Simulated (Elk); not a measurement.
# Collinear magnetic orders of SrMn2P2 with Elk

Does SrMn2P2 prefer parallel or opposed moments, or none?

Main program and level: Elk 11.2.3 (patched build); PBE; all-electron APW+lo, Dirac cores, scalar-relativistic bands.

## (1) Set-up

Symmetry: P-3m1, No. 164, trigonal system. The conventional cell has a = 3.852 Å, b = 3.852 Å, c = 7.126 Å, α = 90.00°, β = 90.00°, γ = 120.00°. Nearest to Sr lie 6 P at 3.06 Å. Nearest to Mn lie 4 P at 2.27 to 2.32 Å. Nearest to P lie 4 Mn at 2.27 to 2.32 Å and 3 Sr at 3.06 Å. Farther neighbours are not listed.

Coordinates:

```cif
data_structure
_symmetry_space_group_name_H-M 'P-3m1'
_symmetry_Int_Tables_number 164
_cell_length_a 3.8517
_cell_length_b 3.8517
_cell_length_c 7.1257
_cell_angle_alpha 90.000
_cell_angle_beta 90.000
_cell_angle_gamma 120.000
_cell_volume 91.55
loop_
_atom_site_label
_atom_site_type_symbol
_atom_site_symmetry_multiplicity
_atom_site_Wyckoff_symbol
_atom_site_fract_x
_atom_site_fract_y
_atom_site_fract_z
_atom_site_occupancy
Sr1 Sr 1 a 0.00000 0.00000 0.00000 1
Mn1 Mn 2 d 0.66667 0.33333 0.38777 1
P1 P 2 d 0.66667 0.33333 0.70594 1
```

The cell comes from a database of computed structures and need not be the stable phase.

## (2) Run 1 (ferro ++)

The parallel start comes first: it fits the smallest cell, keeps the most symmetry and shows whether parallel moments form.

Moments are seeded by fields in the spheres (the last three columns under atoms), set against the wanted direction and reduced each loop.

Contents of elk.in:

```
tasks
  0
  33
  73

xctype
  20

reducebf
  0.5

epsengy
  1e-05

maxscl
  100

rgkmax
  7.0

nempty
  12

swidth
  0.003

lmaxi
  3

spinpol
  .true.

sppath
  './'

avec
  7.27870795991 0.00000000000 0.00000000000
  -3.63935397995 6.30354600004 0.00000000000
  0.00000000000 0.00000000000 13.46571026337

atoms
  3
  'Sr.in'
  1
  0.0000000000 0.0000000000 0.0000000000   0.000000 0.000000 0.000000
  'Mn.in'
  2
  0.6666666700 0.3333333300 0.3877740000   0.000000 0.000000 -0.175000
  0.3333333300 0.6666666700 0.6122260000   0.000000 0.000000 -0.175000
  'P.in'
  2
  0.6666666700 0.3333333300 0.7059410000   0.000000 0.000000 0.000000
  0.3333333300 0.6666666700 0.2940590000   0.000000 0.000000 0.000000

ngridk
  8 8 4

plot3d
  0 0 0
  1 0 0
  0 1 0
  0 0 1
  20 20 36
```

Started as:

```console
$ OMP_NUM_THREADS=2 elk
```

Numbers of over 12 decimals in the logs are rounded to 6 here.

The log of the run:

```text
Warning(gndstate): core states of species 3 leak from the muffin-tin :   0.8762821265E-03

--- INFO.OUT ---
┌─────────────────────────┐
│ Elk code version 11.2.3 │
└─────────────────────────┘

All units are atomic (Hartree, Bohr, etc.)

┌─────────────────────────────────────────────────┐
│ Ground-state run starting from atomic densities │
└─────────────────────────────────────────────────┘

Lattice vectors :
   7.278707960       0.000000000       0.000000000
  -3.639353980       6.303546000       0.000000000
   0.000000000       0.000000000       13.46571026

Reciprocal lattice vectors :
  0.8632281089      0.4983849810      -0.000000000
   0.000000000      0.9967699620       0.000000000
   0.000000000      -0.000000000      0.4666063048

Unit cell volume      :    617.8292806
Brillouin zone volume :   0.4014866586

Muffin-tin inner radius fraction :   0.1000000000E-01

Nuclei treated as point charges

Species : 1 (Sr)
 parameters loaded from : Sr.in
 name : strontium
 nuclear charge    :   -38.00000000
 electronic charge :    38.00000000
 atomic mass :    159721.4892
 muffin-tin radius :    2.600000000
 number of radial points in muffin-tin :   1193
 inner part over the whole radius :   0.9909106339E-02
 number on inner part of muffin-tin    :    847
 approximate nuclear radius :   0.8067967193E-04
 number of mesh points to nuclear radius :    415
 atomic positions (lattice), magnetic fields (Cartesian) :
  1 :   0.00000000  0.00000000  0.00000000    0.00000000  0.00000000  0.00000000

Species : 2 (Mn)
 parameters loaded from : Mn.in
 name : manganese
 nuclear charge    :   -25.00000000
 electronic charge :    25.00000000
 atomic mass :    100145.9370
 muffin-tin radius :    2.209223289
 number of radial points in muffin-tin :    993
 inner part over the whole radius :   0.9885921301E-02
 number on inner part of muffin-tin    :    698
 approximate nuclear radius :   0.7074591925E-04
 number of mesh points to nuclear radius :    332
 atomic positions (lattice), magnetic fields (Cartesian) :
  1 :  -0.33333333  0.33333333  0.38777400    0.00000000  0.00000000 -0.17500000
  2 :   0.33333333 -0.33333333 -0.38777400    0.00000000  0.00000000 -0.17500000

Species : 3 (P)
 parameters loaded from : P.in
 name : phosphorus
 nuclear charge    :   -15.00000000
 electronic charge :    15.00000000
 atomic mass :    56461.71230
 muffin-tin radius :    2.025121348
 number of radial points in muffin-tin :    793
 inner part over the whole radius :   0.9854957698E-02
 number on inner part of muffin-tin    :    552
 approximate nuclear radius :   0.6081821256E-04
 number of mesh points to nuclear radius :    250
 atomic positions (lattice), magnetic fields (Cartesian) :
  1 :  -0.33333333  0.33333333 -0.29405900    0.00000000  0.00000000  0.00000000
  2 :   0.33333333 -0.33333333  0.29405900    0.00000000  0.00000000  0.00000000

Total number of atoms per unit cell :    5
Total muffin-tin volume :    233.5312778
 ratio of muffin-tin to unit cell volume :   0.3779867435

Spin treatment :
 spin-polarised
 global magnetic field (Cartesian) :    0.000000000       0.000000000       0.000000000
 collinear magnetisation in z-direction

Number of Bravais lattice symmetries :   24
Number of crystal symmetries         :   12
Crystal has inversion symmetry
Real symmetric eigensolver will be used

k-point grid :      8     8     4
k-point offset :    0.000000000       0.000000000       0.000000000
k-point set is reduced with full crystal symmetry group
Total number of k-points :       35

Muffin-tin radius times maximum |G+k| :    7.000000000
 using average radius
Maximum |G+k| for APW functions       :    3.162072684
Maximum (1/2)|G+k|²                   :    4.999351829
Maximum |G| for potential and density :    12.00000000
Constant for pseudocharge density :    8
 order of it for each species :   15  15  15
 order of it for pair densities of each species (exact exchange by exxq0 0: 15) :   13  10   7
Radial integration step length :    1

G-vector grid sizes :     28    28    54
Number of G-vectors :    17979

Maximum angular momentum used for
 APW functions            :    8
 outer part of muffin-tin :    6
 inner part of muffin-tin :    3

Total nuclear charge    :   -118.0000000
Total core charge       :    68.00000000
Total valence charge    :    50.00000000
Total excess charge     :    0.000000000
Total electronic charge :    118.0000000

Effective Wigner radius, rₛ :    1.077207305

Number of empty states         :     60
Total number of valence states :    172
Total number of core states    :     68

Third-order local-orbitals added for an l without core states : T
Total number of local-orbitals :     64

Exchange-correlation functional :     20     0     0
 Perdew-Burke-Ernzerhof, Phys. Rev. Lett. 77, 3865 (1996)
 gradient requirement :    1
 generalised gradient approximation (GGA)

Smearing type :    3
 Fermi-Dirac
Smearing width :   0.3000000000E-02
Effective electronic temperature (K) :    947.3250744

Mixing type :    3
 Broyden mixing, J. Phys. A: Math. Gen. 17, L317 (1984)

Kohn-Sham potential initialised from atomic data

┌──────────────────────────────┐
│ Self-consistent loop started │
└──────────────────────────────┘

┌─────────────────┐
│ Loop number : 1 │
└─────────────────┘

Energies :
 Fermi                       :     0.159115
 sum of occupied eigenvalues :     -3605.3729970779
 electron kinetic            :      6308.4937052434
 core electron kinetic       :      6006.1736447366
 Coulomb                     :     -12234.606985916
 Coulomb potential           :     -9566.2998512064
 nuclear-nuclear             :     -836.49162167541
 electron-nuclear            :     -13249.663949633
 Hartree                     :      1851.5485853920
 Madelung                    :     -7451.4570603132
 xc potential                :     -347.35625519849
 xc effective B-field        :    -0.193573
 external B-field            :      0.000000
 exchange                    :     -251.24729540651
 correlation                 :     -5.379155
 electron entropic           :    -0.25551700532597E-02
 total energy                :     -6182.7422865903
 (external B-field energy excluded from total)

Density of states at Fermi energy :    82.72983923
 (states/Hartree/unit cell)

Estimated indirect band gap :   0.4577797827E-03
 from k-point 10 to k-point 6
Estimated direct band gap   :   0.5749809211E-02
 at k-point 10

Charges :
 core                        :    68.00000000
 valence                     :    50.00000000
 interstitial                :    8.699332359
 muffin-tins (core leakage)
  species : 1 (Sr)
   atom 1                    :    35.91316971     (  0.2902403397E-04)
  species : 2 (Mn)
[...]
atom 2                    :    2.202637886
  species : 3 (P)
   atom 1                    :  -0.7420773154E-01
   atom 2                    :  -0.7420773154E-01
 total in muffin-tins        :    4.257169195
 total moment                :    4.410977338

┌─────────────────┐
│ Loop number : 2 │
└─────────────────┘

Energies :
 Fermi                       :     0.160920
 sum of occupied eigenvalues :     -3605.2350698588
 electron kinetic            :      6309.9225919751
 core electron kinetic       :      6005.9507681515
 Coulomb                     :     -12234.454620994
 Coulomb potential           :     -9566.5801063593
 nuclear-nuclear             :     -836.49162167541
 electron-nuclear            :     -13249.074232042
 Hartree                     :      1851.1112327242
 Madelung                    :     -7451.1645678139
 xc potential                :     -348.39429663981
 xc effective B-field        :    -0.193295
 external B-field            :      0.000000
 exchange                    :     -251.22464544150
 correlation                 :     -5.379067
 electron entropic           :    -0.25847313293532E-02
 total energy                :     -6181.1383260701
 (external B-field energy excluded from total)

Density of states at Fermi energy :    83.98189062
 (states/Hartree/unit cell)

Estimated indirect band gap :   0.4687420227E-03
 from k-point 8 to k-point 6
Estimated direct band gap   :   0.6022861688E-02
 at k-point 10

Charges :
 core                        :    68.00000000
 valence                     :    50.00000000
 interstitial                :    8.720395901
 muffin-tins (core leakage)
  species : 1 (Sr)
   atom 1                    :    35.91955912     (  0.2901075783E-04)
  species : 2 (Mn)
   atom 1                    :    23.67870342     ( -0.2199023879E-06)
   atom 2                    :    23.67870342     ( -0.2199023879E-06)
  species : 3 (P)
   atom 1                    :    13.00131907     (  0.8911284173E-03)
   atom 2                    :    13.00131907     (  0.8911284173E-03)
 total in muffin-tins        :    109.2796041
 total calculated charge     :    117.9979490
 total charge                :    118.0000000
 error                       :   0.2050995147E-02

Moments :
 interstitial                :   0.1545150948
 muffin-tins
  species : 1 (Sr)
   atom 1                    :   0.2605988698E-03
  species : 2 (Mn)
   atom 1                    :    2.200741360
   atom 2                    :    2.200741360
  species : 3 (P)
   atom 1                    :  -0.7417043373E-01
   atom 2                    :  -0.7417043373E-01
 total in muffin-tins        :    4.253402451
 total moment                :    4.407917545

RMS change in Kohn-Sham potential (target) :    4.051072613     (  0.1000000000E-05)
Absolute change in total energy (target)   :    1.603960520     (  0.1000000000E-04)

[... loops 3 to 20 left out ...]

┌──────────────────┐
│ Loop number : 21 │
└──────────────────┘

Energies :
 Fermi                       :     0.274959
 sum of occupied eigenvalues :     -3593.7922920349
 electron kinetic            :      6308.2107105669
 core electron kinetic       :      6005.4900859948
 Coulomb                     :     -12233.277253260
 Coulomb potential           :     -9569.0463443781
 nuclear-nuclear             :     -836.49162167541
 electron-nuclear            :     -13244.139720922
 Hartree                     :      1847.3540893377
 Madelung                    :     -7448.7540810710
 xc potential                :     -332.78409795571
 xc effective B-field        :    -0.172561
 external B-field            :      0.000000
 exchange                    :     -251.01090094566
 correlation                 :     -5.383148
 electron entropic           :    -0.28526975321248E-02
 total energy                :     -6181.4634440597
 (external B-field energy excluded from total)

Density of states at Fermi energy :    96.28026453
 (states/Hartree/unit cell)

Estimated indirect band gap :   0.8792465296E-03
 from k-point 6 to k-point 28
Estimated direct band gap   :   0.5419231176E-02
 at k-point 34

Charges :
 core                        :    68.00000000
 valence                     :    50.00000000
 interstitial                :    9.034032897
 muffin-tins (core leakage)
  species : 1 (Sr)
   atom 1                    :    36.04966486     (  0.2855324635E-04)
  species : 2 (Mn)
   atom 1                    :    23.53028559     ( -0.2199028994E-06)
   atom 2                    :    23.53028559     ( -0.2199028994E-06)
  species : 3 (P)
   atom 1                    :    12.92786553     (  0.8762820393E-03)
   atom 2                    :    12.92786553     (  0.8762820393E-03)
 total in muffin-tins        :    108.9659671
 total calculated charge     :    117.9979893
 total charge                :    118.0000000
 error                       :   0.2010675081E-02

Moments :
 interstitial                :   0.1985522580
 muffin-tins
  species : 1 (Sr)
   atom 1                    :   0.5958328192E-03
  species : 2 (Mn)
   atom 1                    :    2.059510690
   atom 2                    :    2.059510690
  species : 3 (P)
   atom 1                    :  -0.9102614655E-01
   atom 2                    :  -0.9102614655E-01
 total in muffin-tins        :    3.937564919
 total moment                :    4.136117177

RMS change in Kohn-Sham potential (target) :   0.4644068331E-06 (  0.1000000000E-05)
Absolute change in total energy (target)   :   0.1464086381E-06 (  0.1000000000E-04)

Convergence targets achieved

┌──────────────────┐
│ Loop number : 22 │
└──────────────────┘

Energies :
 Fermi                       :     0.274959
 sum of occupied eigenvalues :     -3593.7922907218
 electron kinetic            :      6308.2107194475
 core electron kinetic       :      6005.4900824305
 Coulomb                     :     -12233.277264588
 Coulomb potential           :     -9569.0463544956
 nuclear-nuclear             :     -836.49162167541
 electron-nuclear            :     -13244.139732967
 Hartree                     :      1847.3540900552
 Madelung                    :     -7448.7540873399
 xc potential                :     -332.78409269020
 xc effective B-field        :    -0.172563
 external B-field            :      0.000000
 exchange                    :     -251.01090257927
 correlation                 :     -5.383148
 electron entropic           :    -0.28526704805591E-02
 total energy                :     -6181.4634479665
 (external B-field energy excluded from total)

Density of states at Fermi energy :    96.27915995
 (states/Hartree/unit cell)

Estimated indirect band gap :   0.8792738216E-03
 from k-point 6 to k-point 28
Estimated direct band gap   :   0.5420246472E-02
 at k-point 34

Charges :
 core                        :    68.00000000
 valence                     :    50.00000000
 interstitial                :    9.034033853
 muffin-tins (core leakage)
  species : 1 (Sr)
   atom 1                    :    36.04966584     (  0.2855324341E-04)
  species : 2 (Mn)
   atom 1                    :    23.53028502     ( -0.2199031339E-06)
   atom 2                    :    23.53028502     ( -0.2199031339E-06)
  species : 3 (P)
   atom 1                    :    12.92786513     (  0.8762821265E-03)
   atom 2                    :    12.92786513     (  0.8762821265E-03)
 total in muffin-tins        :    108.9659661
 total calculated charge     :    117.9979893
 total charge                :    118.0000000
 error                       :   0.2010675941E-02

Moments :
 interstitial                :   0.1985710996
 muffin-tins
  species : 1 (Sr)
   atom 1                    :   0.5994145768E-03
  species : 2 (Mn)
   atom 1                    :    2.059523119
   atom 2                    :    2.059523119
  species : 3 (P)
   atom 1                    :  -0.9102744600E-01
   atom 2                    :  -0.9102744600E-01
 total in muffin-tins        :    3.937590762
 total moment                :    4.136161861

┌──────────────────────────────┐
│ Self-consistent loop stopped │
└──────────────────────────────┘

Warning : core states of species 3 leak from the muffin-tin :   0.8762821265E-03

Wrote STATE.OUT
```

It took 7.1 min on 2 threads of Arm Neoverse V2, shared host; peak memory 0.3 GiB; 14 min of CPU time.

Spin moment in the muffin-tin sphere by atom:

```tsv
atom	spin moment in the muffin-tin sphere (μB)
Sr1	0.00
Mn2	2.06
Mn3	2.06
P4	-0.09
P5	-0.09
```

This step gave:

* density of states at the Fermi level: 3.538 states/eV/cell
* moment between the spheres: 0.1986 μB
* magnetization: 4.136 μB
* final state: ferromagnetic

After 22 cycles the largest moment stands at 2.06 μB.

(Continued in part 2 of 3.)

[Logs and program files are shortened in this print: banners, set-up blocks, solver, clock and traceback lines can be left out without a mark of their own.]

[Logs are printed without paths, hosts, clocks, repeated set-up lines and the standing remarks that a program may print on its own settings, such as how far it seeks lower states.]

[Hosts, paths, dates, database ids (printed as entryN), source tags and the programs' standing remarks are cut or masked in the printed files.]

[Where a cell is said to come from a database of computed structures, the database is the Materials Project.]
